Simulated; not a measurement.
# Optical spectrum of HfPI (model structure), level by level, part 2 of 2

Aim: to see which settings the spectrum of HfPI (model structure) depends on, and what each costs. The cell was made here by substitution or stacking, whether or not such a phase is known. It was built so: All Br replaced by I and N replaced by P in the R-3m structure of HfBrN.

DFT, PBE, plane-wave PAW, default files, scalar-relativistic, independent-particle optical response without local fields.

So far, electronic dielectric constant ε∞, mean over x, y and z (by symmetry where fewer were run): step 3 (spectrum) 10.9.

## (5) Scissors of 0.5 eV (continued)

The Im ε, E ∥ x or y has structure finer than the step of the table below, so its rows give means over 1 eV, whole bins alone (the curve runs from 0 to 40 eV). Peaks (eV: height): base run 2.4: 22.3, 6.1: 8.76; scissors of 0.5 eV 2.9: 22.3, 6.6: 8.76.

The runs together, line E ∥ x or y. The Im ε, E ∥ x or y by photon energy; means over each step:

```tsv
photon energy (eV)	base run	scissors of 0.5 eV
1	2.01	0.0685
2	11.1	4.38
3	8.76	14.3
4	7.74	7.09
5	7.16	7.65
6	7.48	6.77
7	5.23	6.69
8	3.82	4.81
9	3.36	3.00
10	3.03	3.65
11	2.11	2.35
12	1.47	1.88
13	1.00	1.18
14	0.823	0.905
15	0.569	0.717
16	0.466	0.487
17	0.334	0.413
18	0.271	0.286
19	0.231	0.253
20	0.183	0.206
21	0.158	0.170
22	0.136	0.147
23	0.115	0.125
24	0.114	0.112
25	0.109	0.113
26	0.0962	0.103
27	0.0886	0.0913
28	0.0710	0.0793
29	0.0614	0.0665
30	0.0538	0.0581
31	0.0496	0.0496
32	0.420	0.0881
33	0.984	0.887
34	0.443	0.621
35	0.669	0.678
36	0.247	0.413
37	0.187	0.198
38	0.193	0.195
39	0.144	0.160
```

ε∞ goes from 10.9 to 9.60, the least direct gap goes from 1.14 to 1.64 eV, the onset goes from 1.14 to 1.64 eV and the main peak goes from 2.38 to 2.88 eV, at about the same cost.

## (6) Functional PBEsol

Another local or semilocal functional on the same cell shows how much of the result is the choice of functional.

This step: DFT, PBEsol, plane-wave PAW, default files, scalar-relativistic, independent-particle optical response without local fields.

Contents of input.yaml:

```yaml
crystal:
  lattice:
    - [2.1011338118, 1.2130901719, 11.9401764328]
    - [-2.1011338118, 1.2130901719, 11.9401764328]
    - [0.0, -2.4261803437, 11.9401764328]
  atoms:
    - { symbol: Hf, position: [0.7850173608, 0.7850173608, 0.7850173608] }
    - { symbol: Hf, position: [0.2149826392, 0.2149826392, 0.2149826392] }
    - { symbol: I, position: [0.6049754924, 0.6049754924, 0.6049754924] }
    - { symbol: I, position: [0.3950245076, 0.3950245076, 0.3950245076] }
    - { symbol: P, position: [0.8591219074, 0.8591219074, 0.8591219074] }
    - { symbol: P, position: [0.1408780926, 0.1408780926, 0.1408780926] }
kpoints:
  mp_grid: { grid: [6, 6, 6] }
scf:
  occupations: { method: fixed }
hamiltonian:
  xc: pbesol
  pseudopotentials: { kind: paw }
output:
  optics:
    e_range: [0, 40]
    de: 0.05
    sigma: 0.2
    nscf_kmesh: { grid: [7, 7, 7] }
    bands: auto
```

Started as:

```
$ dft run input.yaml --threads 2 --pin off --max-ram 5120MiB --backend cpu --events-out ev --progress --plain --runs-dir out
```

Numbers of over 12 decimals in the logs are rounded to 6 here.

The program printed:

```text
[...]
Crystal: 6 atoms, lattice volume = 182.603 Å³
Basis set: ecut = 420 eV, 3543 PW (Γ), FFT grids on a1−a3, a2−a3, a3
Bands: 58, of which v1, the nominal top of the filled ones, is band 48 counted from 1 (47 counted from 0)
[...]
k-points: 32 of 216
[...]
SCF 1 converged in 13 iterations: F = -47545.380363 eV  dr2 = 1.40e-12
[...]
SCF converged after 13 iterations
Free energy (F): -47545.380363 eV
[...]
Fermi energy:    8.401538 eV
[...]
(head of the table of spectra)
# eps_inf(xx yy zz) = 12.490302 12.490302 9.147331
# eps_inf_bands = all
# eps_inf_summed_bands(xx yy zz) = 12.475931 12.475931 9.132850
# eps_inf_completed(xx yy zz) = 12.490302 12.490302 9.147331
# k_sum = mesh_cells
# eps2_relative_error = 0.0014
# eps_inf_relative_error = 0.0037
# f_sum_n_eff(xx yy zz) = 71.412855 71.412855 71.379723 of n_electrons = 96.000000
# f_sum_n_eff_momentum_only(xx yy zz) = 45.670756 45.670756 45.661280
# n_bands = 214
# n_bands_set_by = photon_energy
# valid_up_to_ev = 44.216863
# evaluated_top_ev = 110.500000
# all_electron_strengths = true
# band_completion = completed
# lanczos_steps = 5
# wanted_up_to_ev = 35.827554
# change_inside_cells = 0.0002 (estimated)
```

The job ended after 7.9 min (2 threads of Arm Neoverse V2, shared host; peak memory 3.3 GiB; 13 min of CPU time).

This step gave:

- electronic dielectric constant ε∞, mean over x, y and z (by symmetry where fewer were run): 11.38
- absorption onset, first axis (α over 10⁴ cm⁻¹, or the direct gap if that lies higher): 1.099 eV
- main peak of Im epsilon, first axis: 2.322 eV
- centre of weight of the strongest loss peak in the window: 17.23 eV
- photocurrent from vertical transitions in a film 500 nm thick on a perfect mirror (two passes), AM1.5G, no front reflection, all carriers collected: 44.22 mA/cm²
- least direct gap on the mesh: 1.099 eV
- spectra valid up to: 44.22 eV
- program's estimate of the k-sum error in Im epsilon: 0.14 %

The Im ε, E ∥ x or y has structure finer than the step of the table below, so its rows give means over 1 eV, whole bins alone (the curve runs from 0 to 40 eV). Peaks (eV: height): base run 2.4: 22.3, 6.1: 8.76; functional PBEsol 2.3: 23.4.

The runs together, line E ∥ x or y. Table of Im ε, E ∥ x or y by photon energy; means over each step:

```tsv
photon energy (eV)	base run	functional PBEsol
1	2.01	2.38
2	11.1	12.5
3	8.76	8.41
4	7.74	7.81
5	7.16	7.24
6	7.48	7.57
7	5.23	5.22
8	3.82	3.77
9	3.36	3.37
10	3.03	2.93
11	2.11	2.05
12	1.47	1.43
13	1.00	0.987
14	0.823	0.808
15	0.569	0.553
16	0.466	0.458
17	0.334	0.328
18	0.271	0.273
19	0.231	0.232
20	0.183	0.184
21	0.158	0.159
22	0.136	0.136
23	0.115	0.115
24	0.114	0.115
25	0.109	0.109
26	0.0962	0.0964
27	0.0886	0.0888
28	0.0710	0.0713
29	0.0614	0.0620
30	0.0538	0.0541
31	0.0496	0.0505
32	0.420	0.482
33	0.984	0.954
34	0.443	0.468
35	0.669	0.631
36	0.247	0.233
37	0.187	0.187
38	0.193	0.192
39	0.144	0.143
```

ε∞ goes from 10.9 to 11.4, the least direct gap goes from 1.14 to 1.10 eV, the onset goes from 1.14 to 1.10 eV and the main peak goes from 2.38 to 2.32 eV, at about the same cost.

## (7) Cost and result

Times are for 2 threads of Arm Neoverse V2, shared host. The series side by side:

```tsv
no.	run	electronic dielectric constant ε∞, mean over x, y and z (by symmetry where fewer were run)	absorption onset, first axis (α over 10⁴ cm⁻¹, or the direct gap if that lies higher) (eV)	main peak of Im epsilon, first axis (eV)	time	memory (GiB)
1	spectrum	10.94	1.140	2.377	8.3 min	3.4
2	norm-conserving files	10.83	1.155	2.386	7 min	3.3
3	scissors of 0.5 eV	9.597	1.640	2.877	8 min	3.4
4	functional PBEsol	11.38	1.099	2.322	7.9 min	3.3
```

## (8) What came out

| Item | Value |
| --- | --- |
| electronic dielectric constant ε∞, mean over x, y and z (by symmetry where fewer were run) (independent particles) | 10.9 |
| absorption onset, first axis (α over 10⁴ cm⁻¹, or the direct gap if that lies higher) | 1.14 eV |
| main peak of Im epsilon, first axis | 2.38 eV |
| centre of weight of the strongest loss peak in the window, first axis | 17.3 eV |
| photocurrent from vertical transitions in a film 500 nm thick on a perfect mirror (two passes), AM1.5G, no front reflection, all carriers collected | 42.9 mA/cm² |

In words: ε∞ moves most in “scissors of 0.5 eV” (-12 %), “functional PBEsol” (+4 %) and “norm-conserving files” (-1 %). Lines 0.2 eV wide carry a tail of absorption under the direct gap, past the threshold already at 0.99 eV. Across the runs of step 7 the electronic dielectric constant ε∞, mean over x, y and z (by symmetry where fewer were run) runs from 9.60 (scissors of 0.5 eV) to 11.4 (functional PBEsol). Excitons and phonon-assisted transitions are missing, and so are local fields; PBE gaps are as a rule too small, which pulls the onset down and ε∞ up. In the base run ε includes the program's bounded estimate of what the bands above those summed add. Spin-orbit coupling is left out although heavy atoms are present. The cell grew by 10 % in the relaxation, which can come from the guessed start or, where layers or molecules are weakly bound, from the missing dispersion term; a larger cell lowers ε.

[Logs are printed without paths, hosts, clocks, repeated set-up lines and the standing remarks that a program may print on its own settings, such as how far it seeks lower states.]

[Hosts, paths, dates, database ids (printed as entryN), source tags and the programs' standing remarks are cut or masked in the printed files.]
